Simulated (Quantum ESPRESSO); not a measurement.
# CeH3: cost and accuracy of the plane-wave cutoff

Aim: see how far moments and order energies of CeH3 move with the plane-wave cutoff, and what each rung costs.

Method: PBE with U = 6 eV on Ce f (atomic projectors); plane waves with SSSP 1.3 efficiency PBE potentials, no spin-orbit coupling (settings of the first rung), in Quantum ESPRESSO 7.5.

Most raw output is cut from this account.

**1. Starting point**

The structure is cubic, space group Fm-3m (No. 225). The conventional cell has a = 5.446 Å, b = 5.446 Å, c = 5.446 Å, α = 90.00°, β = 90.00°, γ = 90.00°. Ce has 14 H at 2.36 to 2.72 Å nearest. Nearest to H lie 8 H at 2.36 Å and 6 Ce at 2.72 Å. Nearest to H lie 4 H at 2.36 Å and 4 Ce at 2.36 Å. Farther neighbours are not listed.

As a file:

```cif
data_structure
_symmetry_space_group_name_H-M 'P 1'
_symmetry_Int_Tables_number 1
_cell_length_a 3.8510
_cell_length_b 3.8510
_cell_length_c 3.8510
_cell_angle_alpha 60.000
_cell_angle_beta 60.000
_cell_angle_gamma 60.000
_cell_volume 40.38
loop_
_atom_site_label
_atom_site_type_symbol
_atom_site_fract_x
_atom_site_fract_y
_atom_site_fract_z
_atom_site_occupancy
Ce1 Ce 0.00000 0.00000 0.00000 1
H2 H 0.50000 0.50000 0.50000 1
H3 H 0.75000 0.75000 0.75000 1
H4 H 0.25000 0.25000 0.25000 1
```

The cell comes from Materials Project 2023-11-01, a database of computed structures, and need not be the stable phase.

**2. Rung 1, start ferro +**

The input, pw.in:

```
&CONTROL
  calculation = 'scf'
  prefix = 'pwscf'
  outdir = './tmp'
  pseudo_dir = './pseudo'
  disk_io = 'nowf'
/
&SYSTEM
  ibrav = 0
  celldm(1) = 8
  nat = 4
  ntyp = 2
  ecutwfc = 27
  ecutrho = 216
  nbnd = 15
  occupations = 'smearing'
  smearing = 'fd'
  degauss = 0.00367493
  nspin = 2
  starting_magnetization(1) = 0.0833
  starting_magnetization(2) = 0
/
&ELECTRONS
  conv_thr = 8d-09
  electron_maxstep = 150
  mixing_beta = 0.3
/
ATOMIC_SPECIES
Ce    140.1160 Ce.paw.z_12.atompaw.wentzcovitch.v1.2.upf
H       1.0080 H.pbe-rrkjus_psl.1.0.0.UPF
CELL_PARAMETERS alat
   0.0000000000000    0.6432360213872    0.6432360213872
   0.6432360213872    0.0000000000000    0.6432360213872
   0.6432360213872    0.6432360213872    0.0000000000000
ATOMIC_POSITIONS crystal
Ce      0.0000000000    0.0000000000    0.0000000000
H       0.5000000000    0.5000000000    0.5000000000
H       0.7500000000    0.7500000000    0.7500000000
H       0.2500000000    0.2500000000    0.2500000000
K_POINTS automatic
8 8 8 0 0 0
HUBBARD {atomic}
U Ce-4f 6.0000
```

Run with:

```console
> OMP_NUM_THREADS=1 mpirun -n 2 pw.x -nk 2 -in pw.in > pw.out
```

Elapsed: 60 s, on 2 MPI ranks of Arm Neoverse V1, shared host; peak memory 0.26 GiB; 2 min of CPU time.

Spin moment in the atom's sphere by atom:

| atom | spin moment in the atom's sphere (μB) |
| --- | --- |
| Ce1 | 0.934 |
| H2 | -0.008 |
| H3 | 0.000 |
| H4 | 0.000 |

Numbers from this step:

| Item | Value |
| --- | --- |
| magnetization | 1.004 μB |
| final state | ferromagnetic |

**3. Rung 2, start ferro +**

pw.in, as its differences from that of step 2:

```diff
@@ -12,4 +12,4 @@
   ntyp = 2
-  ecutwfc = 27
-  ecutrho = 216
+  ecutwfc = 36
+  ecutrho = 288
   nbnd = 15
```

Wall time 85 s (2 MPI ranks); peak memory 0.35 GiB.

Spin moment in the atom's sphere by atom:

| atom | spin moment in the atom's sphere (μB) |
| --- | --- |
| Ce1 | 0.934 |
| H2 | -0.008 |
| H3 | 0.000 |
| H4 | 0.000 |

Numbers from this step:

```yaml
magnetization: 1.003 μB
final_state: ferromagnetic
```

**4. Rung 3, start ferro +**

pw.in, as its differences from that of step 3:

```diff
@@ -12,4 +12,4 @@
   ntyp = 2
-  ecutwfc = 36
-  ecutrho = 288
+  ecutwfc = 48
+  ecutrho = 384
   nbnd = 15
```

The job ended after 94 s (2 MPI ranks; peak memory 0.48 GiB; 3.1 min of CPU time).

Numbers from this step:

```
magnetization  : 1.003 μB
final state    : ferromagnetic
largest moment : 0.9343 μB
```

**5. Rung 4, start ferro +**

pw.in, as its differences from that of step 4:

```diff
@@ -12,4 +12,4 @@
   ntyp = 2
-  ecutwfc = 48
-  ecutrho = 384
+  ecutwfc = 60
+  ecutrho = 480
   nbnd = 15
```

It took 2.1 min on 2 MPI ranks; peak memory 0.63 GiB.

Read from the output:

| Quantity | Value |
| --- | --- |
| magnetization | 1.003 μB |
| final state | ferromagnetic |
| largest moment | 0.9342 μB |

**6. Rung 5, start ferro +**

pw.in, as its differences from that of step 5:

```diff
@@ -12,4 +12,4 @@
   ntyp = 2
-  ecutwfc = 60
-  ecutrho = 480
+  ecutwfc = 84
+  ecutrho = 672
   nbnd = 15
```

Wall time 4.2 min (2 MPI ranks); peak memory 0.98 GiB; 8.5 min of CPU time.

Numbers from this step:

| Quantity | Value |
| --- | --- |
| magnetization | 1.003 μB |
| final state | ferromagnetic |
| largest moment | 0.9342 μB |

**7. What a mistake does**

As a test, an input with a fault in it is run.

pw.in, as its differences from that of step 6:

```diff
@@ -9,7 +9,7 @@
   ibrav = 0
-  celldm(1) = 8
   nat = 4
   ntyp = 2
-  ecutwfc = 84
-  ecutrho = 672
+  encut = 500
+  ecutwfc = 60
+  ecutrho = 480
   nbnd = 15
@@ -24,3 +24,3 @@
   conv_thr = 8d-09
-  electron_maxstep = 150
+  electron_maxstep = 100
   mixing_beta = 0.3
@@ -30,6 +30,6 @@
 H       1.0080 H.pbe-rrkjus_psl.1.0.0.UPF
-CELL_PARAMETERS alat
-   0.0000000000000    0.6432360213872    0.6432360213872
-   0.6432360213872    0.0000000000000    0.6432360213872
-   0.6432360213872    0.6432360213872    0.0000000000000
+CELL_PARAMETERS angstrom
+   0.0000000000    2.7230867500    2.7230867500
+   2.7230867500    0.0000000000    2.7230867500
+   2.7230867500    2.7230867500    0.0000000000
 ATOMIC_POSITIONS crystal
```

Run time: 0.53 s. Hardware: 2 MPI ranks; peak memory 0.05 GiB.

The input was rejected at the start.

The program's message: “read_namelists (1): bad line in namelist &system: " encut = 500" (error could be in the previous line)”

The fault put into the input: a keyword of another program.

**8. The rungs together**

Ladder, by row:

| rung | cutoff (eV) | state from the first start | moment, first (μB) | CPU time (s) |
| --- | --- | --- | --- | --- |
| 1 | 367 | ferromagnetic | 0.9341 | 119 |
| 2 | 490 | ferromagnetic | 0.9344 | 170.3 |
| 3 | 653 | ferromagnetic | 0.9343 | 188.1 |
| 4 | 816 | ferromagnetic | 0.9342 | 246.2 |
| 5 | 1143 | ferromagnetic | 0.9342 | 507.7 |

**9. Results**

```json
{"range of the largest moment, first start": "0.934 to 0.934 μB", "range of CPU time": "2 min to 8.5 min", "first rung that agrees with the last (margins below)": "1"}
```

**Reading.** From rung 1 on the states are those of the last rung, the moments stay within 0.03 μB of it; rung 1 took 23 % of its CPU time. Open 4f shells have many stationary orbital fillings, so the state need not be the lowest, and spin-only moments miss the orbital part.

[Logs and program files are shortened in this print: banners, set-up blocks, solver, clock and traceback lines can be left out without a mark of their own.]

[Logs are printed without paths, hosts, clocks, repeated set-up lines and the standing remarks that a program may print on its own settings, such as how far it seeks lower states.]

[Hosts, paths, dates, database ids (printed as entryN), source tags and the programs' standing remarks are cut or masked in the printed files.]

[Where a cell is said to come from a database of computed structures, the database is the Materials Project.]
